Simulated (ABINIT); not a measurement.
# AgBr (Bromargyrite): changed settings of a GW run in ABINIT

What do changed inputs do to GW on AgBr (Bromargyrite)?

Method: PBE and many-body steps on it, plane waves, in ABINIT 10.8.3.

## Step 1: Starting point

It takes space group Fm-3m (No. 225, cubic). Conventional cell: a = 5.774 Å, b = 5.774 Å, c = 5.774 Å, α = 90.00°, β = 90.00°, γ = 90.00°. Ag has 6 Br at 2.89 Å nearest. Br has 6 Ag at 2.89 Å nearest. Farther neighbours and most contacts between anions are not listed.

The cell and positions come from the Crystallography Open Database and are kept as given unless a step says otherwise.

## Step 2: Screening, 6×6×6 mesh, 139 bands, screening to 176.9 eV

This step: ABINIT 10.8.3; RPA screening on PBE, plane waves, norm-conserving pseudopotentials.

The RPA dielectric matrix is built and inverted for each q.

run.abi

```
acell 3*1.0 Angstrom
rprim 
  0.000000000000 2.887250000000 2.887250000000
  2.887250000000 0.000000000000 2.887250000000
  2.887250000000 2.887250000000 0.000000000000
ntypat 2
znucl 47 35
natom 2
typat 1 2
xred 
  0.000000000000 0.000000000000 0.000000000000
  0.500000000000 0.500000000000 0.500000000000
pp_dirpath "pseudos"
pseudos "Ag.upf, Br.upf"
ecut 37
ngkpt 6 6 6
nshiftk 1
shiftk 0 0 0
kptopt 1
chksymbreak 0
istwfk *1
occopt 1
irdwfk 1
optdriver 3
nband 139
ecuteps 6.5
inclvkb 2
awtr 1
symchi 1
indata_prefix "in"
outdata_prefix "out"
tmpdata_prefix "tmp"
```

On the command line:

```bash
> OMP_NUM_THREADS=1 mpirun -n 8 abinit run.abi > log
```

Output:

```text
.Version 10.8.3 of ABINIT. v10.8.2 released Aug 2026.

 Symmetries : space group Fm -3 m (#225); Bravais cF (face-center cubic)
[... echo of the input left out ...]
== DATASET  1 ==================================================================
-   mpi_nproc: 8, omp_nthreads: 1 (-1 if OMP is not activated)

--- !DatasetInfo
iteration_state: {dtset: 1, }
dimensions: {natom: 2, nkpt: 16, mband: 139, nsppol: 1, nspinor: 1, nspden: 1, mpw: 3515, }
cutoff_energies: {ecut:  37.0, pawecutdg:  -1.0, }
electrons: {nelect:   2.60000000E+01, charge:   0.00000000E+00, occopt:   1.00000000E+00, tsmear:   1.00000000E-02, }

 SCREENING: Calculation of the susceptibility and dielectric matrices

 Based on a program developped by R.W. Godby, V. Olevano, G. Onida, and L. Reining.
 Incorporated in ABINIT by V. Olevano, G.-M. Rignanese, and M. Torrent.
.Using double precision arithmetic ; gwpc =  8

[... cell and pseudopotentials left out ...]
--------------------------------------------------------------------------------

 ==== K-mesh for the wavefunctions ====
 Number of points in the irreducible wedge :    16
[... list of points left out ...]
 Together with 48 symmetry operations and time-reversal symmetry
 yields   216 points in the full Brillouin Zone.

 ==== Q-mesh for the screening function ====
 Number of points in the irreducible wedge :    16
[... list of points left out ...]
 Together with 48 symmetry operations and time-reversal symmetry
 yields   216 points in the full Brillouin Zone.

 setmesh: FFT mesh size selected  =    30x   30x   30
          total number of points  =        27000

 vcoul_init : cutoff-mode = AUXILIARY_FUNCTION
 q-points for optical limit:   1
     1)      0.000010    0.000020    0.000030

- screening: taking advantage of time-reversal symmetry
- Maximum band index for partially occupied states nbvw = 13
- Remaining bands to be divided among processors   nbcw = 126
- Number of bands treated by each node ~15

 Number of electrons calculated from density =   26.0000; Expected =   26.0000
 average of density, n =  0.080038
 r_s =    1.4395
 omega_plasma =   27.2899 [eV]

 calculating chi0 at frequencies [eV] :
  1    0.000000E+00    0.000000E+00
  2    0.000000E+00    2.728993E+01

--------------------------------------------------------------------------------
  q-point number  1        q = ( 0.000000, 0.000000, 0.000000) [r.l.u.]
--------------------------------------------------------------------------------
[... chi0 elements left out ...]
 For q-point:  0.000010 0.000020 0.000030
  dielectric constant =   5.9615
  dielectric constant without local fields =   6.4946

  Average fulfillment of the sum rule on Im[epsilon] for q-point    1 :     75.10  [%]
[... wings left out ...]
  q-point number  2        q = ( 0.166667, 0.000000, 0.000000) [r.l.u.]
--------------------------------------------------------------------------------
[... chi0 elements left out ...]
  Average fulfillment of the sum rule on Im[epsilon] for q-point    2 :     89.02  [%]

 [... 14 further q-points ...]
```

The job ended after 2 min (8 MPI ranks of Arm Neoverse V2, shared host; peak memory 2.7 GiB).

Numbers from this step:

```
ε∞ with local fields, on this mesh, along the program's q direction : 5.962
the same without local fields                                       : 6.495
plasma frequency                                                    : 27.29 eV
plane waves in the screening matrix                                 : 259
```

Local fields lower ε∞ by 8 %.

## Step 3: Base

The self-energy is evaluated for the states that the input lists, and the levels follow from it, in one-shot runs by the linearised quasiparticle equation.

This step: G0W0 on PBE, plane waves, norm-conserving pseudopotentials.

Changes to run.abi since step 2:

```diff
@@ -23,8 +23,17 @@
 irdwfk 1
-optdriver 3
+optdriver 4
 nband 139
+gwcalctyp 0
+ecutsigx 37
+symsigma 1
+nkptgw 2
+kptgw 
+  0.5000000000 0.0000000000 0.0000000000
+  0.0000000000 0.0000000000 0.0000000000
+bdgw 
+  12 15
+  11 17
 ecuteps 6.5
-inclvkb 2
-awtr 1
-symchi 1
+irdscr 1
+ppmodel 1
 indata_prefix "in"
```

Output:

```text
.Version 10.8.3 of ABINIT. v10.8.2 released Aug 2026.

 Symmetries : space group Fm -3 m (#225); Bravais cF (face-center cubic)
[... echo of the input left out ...]
== DATASET  1 ==================================================================
-   mpi_nproc: 8, omp_nthreads: 1 (-1 if OMP is not activated)

--- !DatasetInfo
iteration_state: {dtset: 1, }
dimensions: {natom: 2, nkpt: 16, mband: 139, nsppol: 1, nspinor: 1, nspden: 1, mpw: 3515, }
cutoff_energies: {ecut:  37.0, pawecutdg:  -1.0, }
electrons: {nelect:   2.60000000E+01, charge:   0.00000000E+00, occopt:   1.00000000E+00, tsmear:   1.00000000E-02, }

 SIGMA: Calculation of the GW corrections

 Based on a program developped by R.W. Godby, V. Olevano, G. Onida, and L. Reining.
 Incorporated in ABINIT by V. Olevano, G.-M. Rignanese, and M. Torrent.
.Using double precision arithmetic ; gwpc =  8

[... cell and pseudopotentials left out ...]
--------------------------------------------------------------------------------

 ==== K-mesh for the wavefunctions ====
 Number of points in the irreducible wedge :    16
[... list of points left out ...]
 Together with 48 symmetry operations and time-reversal symmetry
 yields   216 points in the full Brillouin Zone.

 ==== Q-mesh for screening function ====
 Number of points in the irreducible wedge :    16
[... list of points left out ...]
 Together with 48 symmetry operations and time-reversal symmetry
 yields   216 points in the full Brillouin Zone.

 vcoul_init : cutoff-mode = AUXILIARY_FUNCTION
 q-points for optical limit:   1
     1)      0.000010    0.000020    0.000030
 setmesh: FFT mesh size selected  =    45x   45x   45
          total number of points  =        91125

 Number of electrons calculated from density =   26.0000; Expected =   26.0000
 average of density, n =  0.080038
 r_s =    1.4395
 omega_plasma =   27.2899 [eV]

 === KS Band Gaps ===
  >>>> For spin  1
   Minimum direct gap =   2.5442 [eV], located at k-point      :   0.0000  0.0000  0.0000
   Fundamental gap    =   0.6764 [eV], Top of valence bands at :   0.5000  0.0000  0.0000
                                       Bottom of conduction at :   0.0000  0.0000  0.0000
 SIGMA fundamental parameters:
 PLASMON POLE MODEL  1
 number of plane-waves for SigmaX                 3479
 number of plane-waves for SigmaC and W            259
 number of plane-waves for wavefunctions          3479
 number of bands                                   139
 number of independent spin polarizations            1
 number of spinorial components                      1
 number of k-points in IBZ                          16
 number of q-points in IBZ                          16
 number of symmetry operations                      48
 number of k-points in BZ                          216
 number of q-points in BZ                          216
 number of frequencies for dSigma/dE                 9
 frequency step for dSigma/dE [eV]                0.25
 number of omega for Sigma on real axis              0
 max omega for Sigma on real axis  [eV]           0.00
 zcut for avoiding poles [eV]                     0.10

 EPSILON^-1 parameters (SCR file):
 dimension of the eps^-1 matrix on file            259
 dimension of the eps^-1 matrix used               259
 number of plane-waves for wavefunctions          3479
 number of bands                                   139
 number of q-points in IBZ                          16
 number of frequencies                               2
 number of real frequencies                          1
 number of imag frequencies                          1

 matrix elements of self-energy operator (all in [eV])

 Perturbative Calculation

--- !SelfEnergy_ee
iteration_state: {dtset: 1, }
kpoint     : [   0.500,    0.000,    0.000, ]
spin       : 1
KS_gap     :    3.789
QP_gap     :    4.620
Delta_QP_KS:    0.830
data: !SigmaeeData |
     Band     E0 <VxcDFT>   SigX SigC(E0)      Z dSigC/dE  Sig(E)    E-E0       E
       12   4.662 -19.753 -24.007   3.307   0.797  -0.255 -20.507  -0.755   3.907
       13   4.662 -19.753 -24.007   3.307   0.797  -0.255 -20.507  -0.755   3.907
       14   8.451  -8.739  -4.786  -3.862   0.833  -0.201  -8.663   0.075   8.527
       15  11.151 -13.265  -7.277  -5.105   0.796  -0.256 -12.562   0.703  11.854

--- !SelfEnergy_ee
iteration_state: {dtset: 1, }
kpoint     : [   0.000,    0.000,    0.000, ]
spin       : 1
KS_gap     :    2.544
QP_gap     :    3.714
Delta_QP_KS:    1.170
data: !SigmaeeData |
     Band     E0 <VxcDFT>   SigX SigC(E0)      Z dSigC/dE  Sig(E)    E-E0       E
       11   2.794 -13.184 -16.650   2.268   0.796  -0.256 -14.138  -0.954   1.840
       12   2.794 -13.184 -16.650   2.268   0.796  -0.256 -14.138  -0.954   1.840
       13   2.794 -13.184 -16.650   2.268   0.796  -0.256 -14.138  -0.954   1.840
       14   5.338 -10.527  -6.644  -3.621   0.827  -0.210 -10.310   0.216   5.555
       15  14.594 -11.302  -6.464  -4.345   0.819  -0.222 -10.899   0.403  14.997
       16  14.594 -11.302  -6.464  -4.345   0.819  -0.222 -10.899   0.403  14.997
       17  14.594 -11.302  -6.464  -4.345   0.819  -0.222 -10.899   0.403  14.997

== END DATASET(S) ==============================================================
================================================================================

 -outvars: echo values of variables after computation  --------
           etotal      0.0000000000E+00
            nband         139
             nkpt          16
          spgroup         225
 [... the other variables as echoed above ...]

 Calculation completed.
```

Wall time 15 s (8 MPI ranks); peak memory 2.6 GiB; 1.9 min of CPU time.

Numbers from this step:

```
G0W0 gap on the points computed              : 1.648 eV
starting gap on the mesh                     : 0.6764 eV
k of the valence top                         : 0.5, 0, 0
k of the conduction bottom                   : 0, 0, 0
Z at the valence top                         : 0.797
Z at the conduction bottom                   : 0.827
least direct G0W0 gap on the computed points : 3.715 eV
```

The gap on the mesh goes from 0.68 eV to 1.65 eV, a correction of +0.97 eV.

## Step 4: Exchange cutoff

Changes to run.abi since step 3:

```diff
@@ -26,3 +26,3 @@
 gwcalctyp 0
-ecutsigx 37
+ecutsigx 74
 symsigma 1
```

Output:

```text
.Version 10.8.3 of ABINIT. v10.8.2 released Aug 2026.

 Symmetries : space group Fm -3 m (#225); Bravais cF (face-center cubic)
[... echo of the input left out ...]
== DATASET  1 ==================================================================
-   mpi_nproc: 8, omp_nthreads: 1 (-1 if OMP is not activated)

--- !DatasetInfo
iteration_state: {dtset: 1, }
dimensions: {natom: 2, nkpt: 16, mband: 139, nsppol: 1, nspinor: 1, nspden: 1, mpw: 3515, }
cutoff_energies: {ecut:  37.0, pawecutdg:  -1.0, }
electrons: {nelect:   2.60000000E+01, charge:   0.00000000E+00, occopt:   1.00000000E+00, tsmear:   1.00000000E-02, }

 SIGMA: Calculation of the GW corrections

 Based on a program developped by R.W. Godby, V. Olevano, G. Onida, and L. Reining.
 Incorporated in ABINIT by V. Olevano, G.-M. Rignanese, and M. Torrent.
.Using double precision arithmetic ; gwpc =  8

[... cell and pseudopotentials left out ...]
--------------------------------------------------------------------------------

 ==== K-mesh for the wavefunctions ====
 Number of points in the irreducible wedge :    16
[... list of points left out ...]
 Together with 48 symmetry operations and time-reversal symmetry
 yields   216 points in the full Brillouin Zone.

 ==== Q-mesh for screening function ====
 Number of points in the irreducible wedge :    16
[... list of points left out ...]
 Together with 48 symmetry operations and time-reversal symmetry
 yields   216 points in the full Brillouin Zone.

 vcoul_init : cutoff-mode = AUXILIARY_FUNCTION
 q-points for optical limit:   1
     1)      0.000010    0.000020    0.000030
 setmesh: FFT mesh size selected  =    54x   54x   54
          total number of points  =       157464

 Number of electrons calculated from density =   26.0000; Expected =   26.0000
[...]
number of omega for Sigma on real axis              0
 max omega for Sigma on real axis  [eV]           0.00
 zcut for avoiding poles [eV]                     0.10

 EPSILON^-1 parameters (SCR file):
 dimension of the eps^-1 matrix on file            259
 dimension of the eps^-1 matrix used               259
 number of plane-waves for wavefunctions          3479
 number of bands                                   139
 number of q-points in IBZ                          16
 number of frequencies                               2
 number of real frequencies                          1
 number of imag frequencies                          1

 matrix elements of self-energy operator (all in [eV])

 Perturbative Calculation

--- !SelfEnergy_ee
iteration_state: {dtset: 1, }
kpoint     : [   0.500,    0.000,    0.000, ]
spin       : 1
KS_gap     :    3.789
QP_gap     :    4.624
Delta_QP_KS:    0.835
data: !SigmaeeData |
     Band     E0 <VxcDFT>   SigX SigC(E0)      Z dSigC/dE  Sig(E)    E-E0       E
       12   4.662 -19.753 -24.014   3.307   0.797  -0.255 -20.513  -0.760   3.902
       13   4.662 -19.753 -24.014   3.307   0.797  -0.255 -20.513  -0.760   3.902
       14   8.451  -8.739  -4.786  -3.862   0.833  -0.201  -8.664   0.075   8.526
[...]
--- !SelfEnergy_ee
iteration_state: {dtset: 1, }
kpoint     : [   0.000,    0.000,    0.000, ]
spin       : 1
KS_gap     :    2.544
QP_gap     :    3.714
Delta_QP_KS:    1.170
data: !SigmaeeData |
     Band     E0 <VxcDFT>   SigX SigC(E0)      Z dSigC/dE  Sig(E)    E-E0       E
[...]
16  14.594 -11.302  -6.467  -4.345   0.819  -0.222 -10.901   0.401  14.995
       17  14.594 -11.302  -6.467  -4.345   0.819  -0.222 -10.901   0.401  14.995

== END DATASET(S) ==============================================================
================================================================================

 -outvars: echo values of variables after computation  --------
           etotal      0.0000000000E+00
            nband         139
             nkpt          16
          spgroup         225
 [... the other variables as echoed above ...]

 Calculation completed.
```

It took 15 s on 8 MPI ranks; peak memory 3.1 GiB.

This step gave:

```
G0W0 gap on the points computed              : 1.652 eV
starting gap on the mesh                     : 0.6764 eV
k of the valence top                         : 0.5, 0, 0
k of the conduction bottom                   : 0, 0, 0
Z at the valence top                         : 0.797
Z at the conduction bottom                   : 0.827
least direct G0W0 gap on the computed points : 3.714 eV
```

## Step 5: Contour deformation on a plasmon-pole file

Changes to run.abi since step 4:

```diff
@@ -25,4 +25,4 @@
 nband 139
-gwcalctyp 0
-ecutsigx 74
+gwcalctyp 2
+ecutsigx 37
 symsigma 1
@@ -37,3 +37,2 @@
 irdscr 1
-ppmodel 1
 indata_prefix "in"
```

Output:

```text
.Version 10.8.3 of ABINIT. v10.8.2 released Aug 2026.

 Symmetries : space group Fm -3 m (#225); Bravais cF (face-center cubic)
================================================================================
 Values of the parameters that define the memory need of the present run
     intxc =       0    ionmov =       0      iscf =       7    lmnmax =       6
     lnmax =       6     mgfft =      45  mpssoang =       3    mqgrid =    3001
     natom =       2  nloc_mem =       1    nspden =       1   nspinor =       1
    nsppol =       1      nsym =      48    n1xccc =    2501    ntypat =       2
    occopt =       1   xclevel =       2
-    mband =         139        mffmem =           1         mkmem =           2
       mpw =        3515          nfft =       91125          nkpt =          16
================================================================================
  Rough estimation (10% accuracy) of disk space for files :
================================================================================

--------------------------------------------------------------------------------
------------- Echo of variables that govern the present computation ------------
--------------------------------------------------------------------------------
 -outvars: echo values of preprocessed input variables --------
            acell      1.8897261259E+00  1.8897261259E+00  1.8897261259E+00 Bohr

             bdgw          12      15      11      17
      chksymbreak           0
             ecut      3.70000000E+01 Hartree
          ecuteps      6.50000000E+00 Hartree
         ecutsigx      3.70000000E+01 Hartree
          ecutwfn      3.70000000E+01 Hartree
-          fftalg         312
        gwcalctyp           2
           irdscr           1
[...]
1)     0.00000000E+00  0.00000000E+00  0.00000000E+00       0.00463
     2)     1.66666667E-01  0.00000000E+00  0.00000000E+00       0.03704
     3)     3.33333333E-01  0.00000000E+00  0.00000000E+00       0.03704
[...]
Together with 48 symmetry operations and time-reversal symmetry
 yields   216 points in the full Brillouin Zone.

 ==== Q-mesh for screening function ====
 Number of points in the irreducible wedge :    16
 Reduced coordinates and weights :

[...]
15)    -3.33333333E-01  3.33333333E-01  1.66666667E-01       0.11111
    16)    -3.33333333E-01  5.00000000E-01  1.66666667E-01       0.05556

 Together with 48 symmetry operations and time-reversal symmetry
 yields   216 points in the full Brillouin Zone.

 vcoul_init : cutoff-mode = AUXILIARY_FUNCTION
 q-points for optical limit:   1
     1)      0.000010    0.000020    0.000030
 setmesh: FFT mesh size selected  =    45x   45x   45
          total number of points  =        91125

 Number of electrons calculated from density =   26.0000; Expected =   26.0000
 average of density, n =  0.080038
 r_s =    1.4395
 omega_plasma =   27.2899 [eV]

 === KS Band Gaps ===
  >>>> For spin  1
   Minimum direct gap =   2.5442 [eV], located at k-point      :   0.0000  0.0000  0.0000
   Fundamental gap    =   0.6764 [eV], Top of valence bands at :   0.5000  0.0000  0.0000
                                       Bottom of conduction at :   0.0000  0.0000  0.0000
 SIGMA fundamental parameters:
 CONTOUR DEFORMATION
 number of plane-waves for SigmaX                 3479
 number of plane-waves for SigmaC and W            259
 number of plane-waves for wavefunctions          3479
 number of bands                                   139

--- from the log ---
-----------------------------------
--------------------------------------------------------------------------

prterun has exited due to process rank 3 with PID 0 on node <host> calling
"abort". This may have caused other processes in the application to be
terminated by signals sent by prterun (as reported here).
--------------------------------------------------------------------------
```

It took 3.9 s on 8 MPI ranks; peak memory 1.3 GiB.

The run stopped with an error after 3.9 s.

The fault put into this input: contour deformation on a plasmon-pole file.

## Step 6: Side by side

Times are wall times on 8 MPI ranks of Arm Neoverse V2, shared host, good to a factor of about two. A run's time includes the screening step that it read.

```csv
run,mesh,bands,screening cutoff (eV),DFT gap (eV),gap on the mesh (eV),direct (eV),ε∞ used,time
base,6×6×6,139,176.9,0.676,1.648,3.715,5.96,2.3 min
exchange cutoff,6×6×6,139,176.9,0.676,1.652,3.714,5.96,2.3 min
```

## Step 7: Results

| Property | Result |
| --- | --- |
| base | 1.648 eV |
| exchange cutoff | 1.652 eV |
| known limits | not at the basis limit; d shell near the gap, gap tends to lie low; no spin-orbit coupling |

**Reading.** Exchange cutoff: +0.004 eV against base (keys changed: ecutsigx). Bands and cutoff are finite, so the gap is not at the basis limit. The miss can reach some tenths of an eV and take either sign; the mesh is an error of its own. In the G0W0 runs levels were corrected at 2 k points alone, so a gap called «on the mesh» is the least over those, and an edge elsewhere would be missed. A d shell, filled or nearly so, lies near the gap. One-shot GW converges very slowly in bands there, not always from below, and on a semilocal start the gap tends to come out low; starts rich in exact exchange can overshoot instead. The many-body steps are scalar-relativistic: spin-orbit coupling is not in them.

[Paths, hosts, dates, memory and timing lines, banners, echoed tables and standing remarks are left out of the program output.]

[Logs are printed without paths, hosts, clocks, repeated set-up lines and the standing remarks that a program may print on its own settings, such as how far it seeks lower states.]

[Runs of the session that timed out or met a known fault of the program may be left out.]

[Hosts, paths, dates, database ids (printed as entryN), source tags and the programs' standing remarks are cut or masked in the printed files.]

[G0W0 gaps are taken among the corrected bands and points alone; a level outside them can change the order at an edge.]

[Where the unnamed code stands beside ABINIT at settings called matched, ABINIT's density can come from a denser mesh and the files from another edition; pairs whose starting gaps differed by over 0.03 eV were left out, so agreement reads better than it is.]
